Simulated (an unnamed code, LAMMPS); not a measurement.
# A vacancy of O at several sites of amorphous SiO1.7 (154 atoms)

At which site of amorphous SiO1.7 (154 atoms) does a vacancy of O cost least, and what about the site decides it?

Method: Kohn-Sham DFT, PBE, PAW (set soft_1), plane waves, in the unnamed code.

### 1. Set-up

The cell holds 154 atoms: 57 Si and 97 O. Its edges and angles: a = 13.312 Å, b = 13.312 Å, c = 13.312 Å, α = 90.0°, β = 90.0°, γ = 90.0°. 154 atoms (57 Si, 97 O) placed at random at 2.22 g/cm³, melted at 5000 K for 10 ps at fixed volume with the Tersoff Si-O potential (Munetoh et al., Comput. Mater. Sci. 39, 334 (2007)). Quenched from 5000 K to 100 K at 30 K/ps and fixed volume, held 5 ps.

What the set-up can't give: The quench rate of 30 K/ps far exceeds what a furnace or splat quench reaches, so expect more defects and frozen-in strain than in a real sample. The network of bonds at the start is that of the classical potential that made the cell, and needn't be the one that DFT or experiment would give. Only the Γ point is sampled, in a cell whose shortest periodic width is 13 Å.

### 2. Single point at the start

A single point comes first, to see the forces before anything moves.

Contents of input.yaml:

```yaml
crystal:
  lattice:
    - [13.3125, 0.0, 0.0]
    - [0.0, 13.3125, 0.0]
    - [0.0, 0.0, 13.3125]
  atoms:
    - { symbol: Si, position: [0.48874, 0.6643, 0.00806] }
    - { symbol: Si, position: [0.35579, 0.12316, 0.34322] }
    - { symbol: Si, position: [0.40544, 0.3285, 0.04562] }
    - { symbol: Si, position: [0.89546, 0.77955, 0.70558] }
    - { symbol: Si, position: [0.1877, 0.39522, 0.41855] }
    - { symbol: Si, position: [0.7139, 0.94536, 0.14271] }
    - { symbol: Si, position: [0.05153, 0.90047, 0.9399] }
    - { symbol: Si, position: [0.11267, 0.18191, 0.75911] }
    - { symbol: Si, position: [0.79472, 0.99319, 0.72504] }
    - { symbol: Si, position: [0.33848, 0.74906, 0.6027] }
    - { symbol: Si, position: [0.28675, 0.74331, 0.38618] }
    - { symbol: Si, position: [0.48837, 0.07981, 0.95235] }
    - { symbol: Si, position: [0.18983, 0.03267, 0.07663] }
    - { symbol: Si, position: [0.76082, 0.60656, 0.29955] }
    - { symbol: Si, position: [0.34779, 0.93595, 0.47598] }
    - { symbol: Si, position: [0.61595, 0.42907, 0.54782] }
    - { symbol: Si, position: [0.88501, 0.63087, 0.51227] }
    - { symbol: Si, position: [0.54838, 0.00638, 0.56121] }
    - { symbol: Si, position: [0.97188, 0.57209, 0.7848] }
    - { symbol: Si, position: [0.72882, 0.08483, 0.94295] }
    - { symbol: Si, position: [0.09655, 0.61266, 0.41859] }
    - { symbol: Si, position: [0.37142, 0.51712, 0.62257] }
    - { symbol: Si, position: [0.85589, 0.28103, 0.01239] }
    - { symbol: Si, position: [0.28584, 0.41856, 0.22874] }
    - { symbol: Si, position: [0.75629, 0.08673, 0.52032] }
    - { symbol: Si, position: [0.17164, 0.54912, 0.88824] }
    - { symbol: Si, position: [0.91542, 0.17327, 0.64082] }
    - { symbol: Si, position: [0.18159, 0.02956, 0.60569] }
    - { symbol: Si, position: [0.19744, 0.22926, 0.97127] }
    - { symbol: Si, position: [0.40558, 0.38633, 0.40952] }
    - { symbol: Si, position: [0.00753, 0.98414, 0.7302] }
    - { symbol: Si, position: [0.88342, 0.46692, 0.15763] }
    [... 116 atom lines left out ...]
    - { symbol: O, position: [0.12814, 0.9523, 0.69397] }
    - { symbol: O, position: [0.4145, 0.63714, 0.59465] }
    - { symbol: O, position: [0.7831, 0.72201, 0.98858] }
    - { symbol: O, position: [0.86462, 0.51144, 0.54681] }
    - { symbol: O, position: [0.89046, 0.50098, 0.71778] }
    - { symbol: O, position: [0.92759, 0.21487, 0.08362] }
kpoints:
  mp_grid: { grid: [1, 1, 1] }
hamiltonian:
  xc: pbe
  pseudopotentials: { kind: paw, paw: { folder: soft_1 } }
scf:
  occupations: { method: gaussian, width: 0.05 }
output:
  forces: true
```

Run with:

```bash
dft run input.yaml --threads 4 --pin off --max-ram 15872MiB --backend cpu --events-out ev --progress --plain --runs-dir out
```

Numbers of over 12 decimals in the logs are rounded to 6 here.

The program printed:

```text
[...]
Pseudopotentials: kind: paw
Pseudopotential: Si, paw, valence charge 4, recommended cutoff 420 eV (normal), soft_1/Si.paw
Pseudopotential: O, paw, valence charge 6, recommended cutoff 420 eV (normal), soft_1/O.paw
[... 5 lines on functional and potentials left out ...]
Crystal: 154 atoms, lattice volume = 2359.277 Å³
Basis set: ecut = 420 eV, 46297 PW (Γ), exchange–correlation on 180×180×180 points (8 copies of the dense FFT grid, shifted against one another)
Bands: 559, of which v1, the nominal top of the filled ones, is band 405 counted from 1 (404 counted from 0)
Symmetry: 1 space group operations
Space group: P1 (ITA 1), of the structure as read, at distance tolerance 1.3e-4 Å
k-points: 1
[... 5 lines on functional and potentials left out ...]
Initial density: superposition of atomic densities (chi_scale 0.1, normalization cell, long waves kept (reshape's long-wave potential 0.56 eV rms))
Initial wavefunctions: pseudopotential atomic-orbital guess
[...]
SCF iter   1: F=—  HF=-91415.309967 eV  |F-HF|=—  |Δ(HF+E_count)|=         —  Δρ=1.09e-1  dr2=3.42e2  ethr=3.10e-3  ⟨swp⟩=6.0  Hψ=2519  notcnv=0  defer=77
preconditioner: auto → LDOS  [insulator: Δε(μ)=0.111 eV  Ē_g=12.503 eV  σ=0.050 eV  W_gap=0.88  n_scr=460 (ndim 8)  ℏωp=19.0 eV  f_vac=0.147  D(μ)=14.67/eV (n_scr^D=56)  ε∞_Penn≈3.3  β→1.0]
[...]
SCF iter  20: F=—  HF=-91336.870703 eV  |F-HF|=—  |Δ(HF+E_count)|=   4.76e-8  Δρ=2.13e-6  dr2=1.85e-7  ethr=6.04e-11  ⟨swp⟩=2.0  Hψ=641  notcnv=0  defer=141
SCF iter  21: F=-91336.870703 eV  HF=-91336.870703 eV  |F-HF|=4.36e-8  |Δ(HF+E_count)|=   3.25e-9  Δρ=1.23e-6  dr2=6.72e-8  ethr=1.23e-11  ⟨swp⟩=4.0  Hψ=1648  notcnv=0
SCF 1 converged in 21 iterations: F = -91336.870703 eV  dr2 = 6.72e-8
[...]
SCF converged after 21 iterations
Free energy (F): -91336.870703 eV
Harris-Foulkes:  -91336.870703 eV  (|F-HF|=4.36e-8)
Internal energy: -91336.803526 eV  (E = F + TS)
E sigma→0 (E₀):  -91336.837115 eV
Entropy (-TS):   -0.067177 eV (-0.436 meV/atom)
Fermi energy:    6.122642 eV
--- Per-component energies (eV) ---
[...]
Σ components = -91336.870703   (vs F -91336.870703, Δ=0.00e0)
--- Forces (eV/Å), atoms counted from 1 ---
  atom   1  Si    -0.27215744     0.37548851    -1.67256399
  atom   2  Si    -1.00048436     2.23290804     1.46186003
  atom   3  Si     0.54377764     0.81117383     0.56692152
  atom   4  Si     0.79487267    -1.53200959    -1.60546230
[...]
atom 154  O      0.91366423    -1.01485378     0.59611106
  max |Σ_I F_I| component: 4.23e-5 eV/Å
```

Wall time 55 s (4 threads of Intel Xeon Platinum 8488C (Sapphire Rapids), shared host); peak memory 3.3 GiB; 3.3 min of CPU time.

The r.m.s. force at the start is 1.3 eV/Å.

### 3. Relaxation

With the cell held, the atoms are moved downhill towards a nearby minimum.

Contents of input.yaml:

```yaml
crystal:
  lattice:
    - [13.3125, 0.0, 0.0]
    - [0.0, 13.3125, 0.0]
    - [0.0, 0.0, 13.3125]
  atoms:
    [... the 154 atom lines of step 2 ...]
kpoints:
  mp_grid: { grid: [1, 1, 1] }
hamiltonian:
  xc: pbe
  pseudopotentials: { kind: paw, paw: { folder: soft_1 } }
scf:
  occupations: { method: gaussian, width: 0.05 }
output:
  forces: true
relax:
  f_tol: 0.05
  max_steps: 120
```

The program printed:

```text
[...]
Crystal: 154 atoms, lattice volume = 2359.277 Å³
Basis set: ecut = 420 eV, 46297 PW (Γ), exchange–correlation on 180×180×180 points (8 copies of the dense FFT grid, shifted against one another)
Bands: 559, of which v1, the nominal top of the filled ones, is band 405 counted from 1 (404 counted from 0)
Symmetry: 1 space group operations
[...]
k-points: 1
[...]
SCF iter   1: F=—  HF=-91415.309967 eV  |F-HF|=—  |Δ(HF+E_count)|=         —  Δρ=1.09e-1  dr2=3.42e2  ethr=3.10e-3  ⟨swp⟩=6.0  Hψ=2519  notcnv=0  defer=77
[...]
SCF iter  14: F=—  HF=-91336.870709 eV  |F-HF|=—  |Δ(HF+E_count)|=   1.74e-5  Δρ=3.74e-5  dr2=6.76e-5  ethr=3.29e-8  ⟨swp⟩=2.0  Hψ=446  notcnv=0  defer=141
SCF iter  15: F=-91336.870682 eV  HF=-91336.870705 eV  |F-HF|=2.36e-5  |Δ(HF+E_count)|=   3.52e-6  Δρ=2.63e-5  dr2=3.44e-5  ethr=7.72e-9  ⟨swp⟩=4.0  Hψ=1566  notcnv=0
SCF 1 converged in 15 iterations: F = -91336.870682 eV  dr2 = 3.44e-5
[...]
relax step   1: F+E_penalty+E_count = -91336.87068180 eV  Δ(F+E_penalty+E_count) = +0.000e0 eV  max|allowed force component| = 5.961e0 eV/Å  Δτ_max = 0.0000 Å  (15 SCF iters, dr2 threshold 6.25e-5 eV, accepted)
[...]
relax step   2: F+E_penalty+E_count = -91352.74069786 eV  Δ(F+E_penalty+E_count) = -1.587e1 eV  max|allowed force component| = 4.348e0 eV/Å  Δτ_max = 0.1933 Å  (13 SCF iters, dr2 threshold 1.00e-4 eV, accepted)
[...]
relax step   3: F+E_penalty+E_count = -91365.09083946 eV  Δ(F+E_penalty+E_count) = -1.235e1 eV  max|allowed force component| = 3.883e0 eV/Å  Δτ_max = 0.1948 Å  (14 SCF iters, dr2 threshold 1.00e-4 eV, accepted)
relax step   4: F+E_penalty+E_count = -91374.22101095 eV  Δ(F+E_penalty+E_count) = -9.130e0 eV  max|allowed force component| = 3.687e0 eV/Å  Δτ_max = 0.1987 Å  (15 SCF iters, dr2 threshold 1.00e-4 eV, accepted)
relax step   5: F+E_penalty+E_count = -91380.35194591 eV  Δ(F+E_penalty+E_count) = -6.131e0 eV  max|allowed force component| = 2.106e0 eV/Å  Δτ_max = 0.1949 Å  (13 SCF iters, dr2 threshold 1.00e-4 eV, accepted)
relax step   6: F+E_penalty+E_count = -91385.04957582 eV  Δ(F+E_penalty+E_count) = -4.698e0 eV  max|allowed force component| = 1.679e0 eV/Å  Δτ_max = 0.1977 Å  (15 SCF iters, dr2 threshold 1.00e-4 eV, accepted)
relax step   7: F+E_penalty+E_count = -91388.68827896 eV  Δ(F+E_penalty+E_count) = -3.639e0 eV  max|allowed force component| = 1.760e0 eV/Å  Δτ_max = 0.1950 Å  (16 SCF iters, dr2 threshold 1.00e-4 eV, accepted)
relax step   8: F+E_penalty+E_count = -91391.00991127 eV  Δ(F+E_penalty+E_count) = -2.322e0 eV  max|allowed force component| = 1.788e0 eV/Å  Δτ_max = 0.1966 Å  (17 SCF iters, dr2 threshold 1.00e-4 eV, accepted)
relax step   9: F+E_penalty+E_count = -91392.74063517 eV  Δ(F+E_penalty+E_count) = -1.731e0 eV  max|allowed force component| = 1.630e0 eV/Å  Δτ_max = 0.1937 Å  (16 SCF iters, dr2 threshold 1.00e-4 eV, accepted)
relax step  10: F+E_penalty+E_count = -91394.50553959 eV  Δ(F+E_penalty+E_count) = -1.765e0 eV  max|allowed force component| = 1.247e0 eV/Å  Δτ_max = 0.1911 Å  (17 SCF iters, dr2 threshold 1.00e-4 eV, accepted)
relax step  11: F+E_penalty+E_count = -91396.43594731 eV  Δ(F+E_penalty+E_count) = -1.930e0 eV  max|allowed force component| = 1.114e0 eV/Å  Δτ_max = 0.1925 Å  (13 SCF iters, dr2 threshold 1.00e-4 eV, accepted)
relax step  12: F+E_penalty+E_count = -91398.51024688 eV  Δ(F+E_penalty+E_count) = -2.074e0 eV  max|allowed force component| = 1.289e0 eV/Å  Δτ_max = 0.1970 Å  (13 SCF iters, dr2 threshold 1.00e-4 eV, accepted)
relax step  13: F+E_penalty+E_count = -91400.22958653 eV  Δ(F+E_penalty+E_count) = -1.719e0 eV  max|allowed force component| = 1.634e0 eV/Å  Δτ_max = 0.1924 Å  (14 SCF iters, dr2 threshold 1.00e-4 eV, accepted)
relax step  14: F+E_penalty+E_count = -91401.51857215 eV  Δ(F+E_penalty+E_count) = -1.289e0 eV  max|allowed force component| = 1.469e0 eV/Å  Δτ_max = 0.2000 Å  (14 SCF iters, dr2 threshold 1.00e-4 eV, accepted)
relax step  15: F+E_penalty+E_count = -91402.77581556 eV  Δ(F+E_penalty+E_count) = -1.257e0 eV  max|allowed force component| = 1.055e0 eV/Å  Δτ_max = 0.1942 Å  (10 SCF iters, dr2 threshold 1.00e-4 eV, accepted)
relax step  16: F+E_penalty+E_count = -91403.74785017 eV  Δ(F+E_penalty+E_count) = -9.720e-1 eV  max|allowed force component| = 7.120e-1 eV/Å  Δτ_max = 0.1949 Å  (10 SCF iters, dr2 threshold 1.00e-4 eV, accepted)
relax step  17: F+E_penalty+E_count = -91404.37305294 eV  Δ(F+E_penalty+E_count) = -6.252e-1 eV  max|allowed force component| = 7.859e-1 eV/Å  Δτ_max = 0.1992 Å  (8 SCF iters, dr2 threshold 1.00e-4 eV, accepted)
relax step  18: F+E_penalty+E_count = -91404.81365203 eV  Δ(F+E_penalty+E_count) = -4.406e-1 eV  max|allowed force component| = 4.761e-1 eV/Å  Δτ_max = 0.1949 Å  (12 SCF iters, dr2 threshold 1.00e-4 eV, accepted)
relax step  19: F+E_penalty+E_count = -91405.24256030 eV  Δ(F+E_penalty+E_count) = -4.289e-1 eV  max|allowed force component| = 6.175e-1 eV/Å  Δτ_max = 0.2000 Å  (14 SCF iters, dr2 threshold 8.32e-5 eV, accepted)
relax step  20: F+E_penalty+E_count = -91405.79070105 eV  Δ(F+E_penalty+E_count) = -5.481e-1 eV  max|allowed force component| = 7.151e-1 eV/Å  Δτ_max = 0.1923 Å  (16 SCF iters, dr2 threshold 1.00e-4 eV, accepted)
relax step  21: F+E_penalty+E_count = -91406.40566448 eV  Δ(F+E_penalty+E_count) = -6.150e-1 eV  max|allowed force component| = 7.874e-1 eV/Å  Δτ_max = 0.1951 Å  (11 SCF iters, dr2 threshold 1.00e-4 eV, accepted)
relax step  22: F+E_penalty+E_count = -91407.00204667 eV  Δ(F+E_penalty+E_count) = -5.964e-1 eV  max|allowed force component| = 8.088e-1 eV/Å  Δτ_max = 0.1901 Å  (11 SCF iters, dr2 threshold 1.00e-4 eV, accepted)
relax step  23: F+E_penalty+E_count = -91407.57973836 eV  Δ(F+E_penalty+E_count) = -5.777e-1 eV  max|allowed force component| = 6.967e-1 eV/Å  Δτ_max = 0.1956 Å  (16 SCF iters, dr2 threshold 1.00e-4 eV, accepted)
relax step  24: F+E_penalty+E_count = -91408.07530993 eV  Δ(F+E_penalty+E_count) = -4.956e-1 eV  max|allowed force component| = 6.525e-1 eV/Å  Δτ_max = 0.2000 Å  (13 SCF iters, dr2 threshold 1.00e-4 eV, accepted)
[...]
relax step  28: F+E_penalty+E_count = -91408.41252905 eV  Δ(F+E_penalty+E_count) = +1.561e-1 eV  max|allowed force component| = 8.015e-1 eV/Å  Δτ_max = 0.2000 Å  (7 SCF iters, dr2 threshold 5.68e-5 eV, rejected (line search))
relax step  29: F+E_penalty+E_count = -91408.66073319 eV  Δ(F+E_penalty+E_count) = -9.206e-2 eV  max|allowed force component| = 1.479e-1 eV/Å  Δτ_max = 0.0905 Å  (10 SCF iters, accepted)
relax step  30: F+E_penalty+E_count = -91408.67327647 eV  Δ(F+E_penalty+E_count) = -1.254e-2 eV  max|allowed force component| = 1.926e-1 eV/Å  Δτ_max = 0.0480 Å  (7 SCF iters, dr2 threshold 3.16e-6 eV, accepted)
relax step  31: F+E_penalty+E_count = -91408.68925140 eV  Δ(F+E_penalty+E_count) = -1.597e-2 eV  max|allowed force component| = 9.990e-2 eV/Å  Δτ_max = 0.0400 Å  (6 SCF iters, dr2 threshold 5.37e-6 eV, accepted)
relax step  32: F+E_penalty+E_count = -91408.70868931 eV  Δ(F+E_penalty+E_count) = -1.944e-2 eV  max|allowed force component| = 1.389e-1 eV/Å  Δτ_max = 0.0969 Å  (7 SCF iters, dr2 threshold 2.68e-6 eV, accepted)
relax step  33: F+E_penalty+E_count = -91408.71711599 eV  Δ(F+E_penalty+E_count) = -8.427e-3 eV  max|allowed force component| = 1.155e-1 eV/Å  Δτ_max = 0.0442 Å  (6 SCF iters, dr2 threshold 5.19e-6 eV, accepted)
relax step  34: F+E_penalty+E_count = -91408.72703887 eV  Δ(F+E_penalty+E_count) = -9.923e-3 eV  max|allowed force component| = 1.074e-1 eV/Å  Δτ_max = 0.0586 Å  (6 SCF iters, dr2 threshold 9.24e-6 eV, accepted)
relax step  35: F+E_penalty+E_count = -91408.73038111 eV  Δ(F+E_penalty+E_count) = -3.342e-3 eV  max|allowed force component| = 8.192e-2 eV/Å  Δτ_max = 0.0429 Å  (5 SCF iters, dr2 threshold 7.98e-6 eV, accepted)
relax step  36: F+E_penalty+E_count = -91408.73286183 eV  Δ(F+E_penalty+E_count) = -2.481e-3 eV  max|allowed force component| = 8.511e-2 eV/Å  Δτ_max = 0.0403 Å  (6 SCF iters, dr2 threshold 3.91e-6 eV, accepted)
relax step  37: F+E_penalty+E_count = -91408.73532970 eV  Δ(F+E_penalty+E_count) = -2.468e-3 eV  max|allowed force component| = 3.410e-2 eV/Å  Δτ_max = 0.0130 Å  (5 SCF iters, dr2 threshold 4.22e-6 eV, accepted)
[...]
relax step  38: F+E_penalty+E_count = -91408.73533011 eV  Δ(F+E_penalty+E_count) = -4.118e-7 eV  max|allowed force component| = 3.409e-2 eV/Å  Δτ_max = 0.0000 Å  (4 SCF iters, accepted)
SCF converged after 4 iterations
Free energy (F): -91408.735330 eV
[...]
Internal energy: -91408.735330 eV  (E = F + TS)
E sigma→0 (E₀):  -91408.735330 eV
Fermi energy:    4.950961 eV
[...]
Σ components = -91408.735330   (vs F -91408.735330, Δ=0.00e0)
--- Forces (eV/Å), atoms counted from 1 ---
  atom   1  Si    -0.00563728     0.01525082     0.00690848
  atom   2  Si    -0.01397032     0.00607562    -0.00217694
  atom   3  Si     0.00657204    -0.00143632     0.00293995
  atom   4  Si     0.00147665    -0.00712482     0.00172388
[...]
atom 154  O      0.00223928     0.00447772     0.00748144
  max |Σ_I F_I| component: 4.76e-5 eV/Å
--- Relaxed structure (38 steps of the walk, 37 accepted, 0 SCFs on fresh bases) ---
  F+E_penalty+E_count = -91408.73533011 eV   max|allowed force component| = 3.409e-2 eV/Å
  atoms:
    - { symbol: Si, position: [0.518678, 0.647949, 0.0079799] }
    - { symbol: Si, position: [0.361811, 0.137311, 0.347841] }
    - { symbol: Si, position: [0.427567, 0.310298, 0.046287] }
    - { symbol: Si, position: [1.022280, 0.707265, 0.584374] }
[...]
- { symbol: O, position: [0.918838, 0.220746, 0.152829] }
```

Run time: 18 min. Hardware: 4 threads; peak memory 3.4 GiB; 66 min of CPU time.

The relaxation converged after 38 steps, 71.9 eV below its start, with a largest force component of 0.034 eV/Å.

(Part 1 of 3 ends here.)

[Logs are printed without paths, hosts, clocks, repeated set-up lines and the standing remarks that a program may print on its own settings, such as how far it seeks lower states.]

[Hosts, paths, dates, database ids (printed as entryN), source tags and the programs' standing remarks are cut or masked in the printed files.]
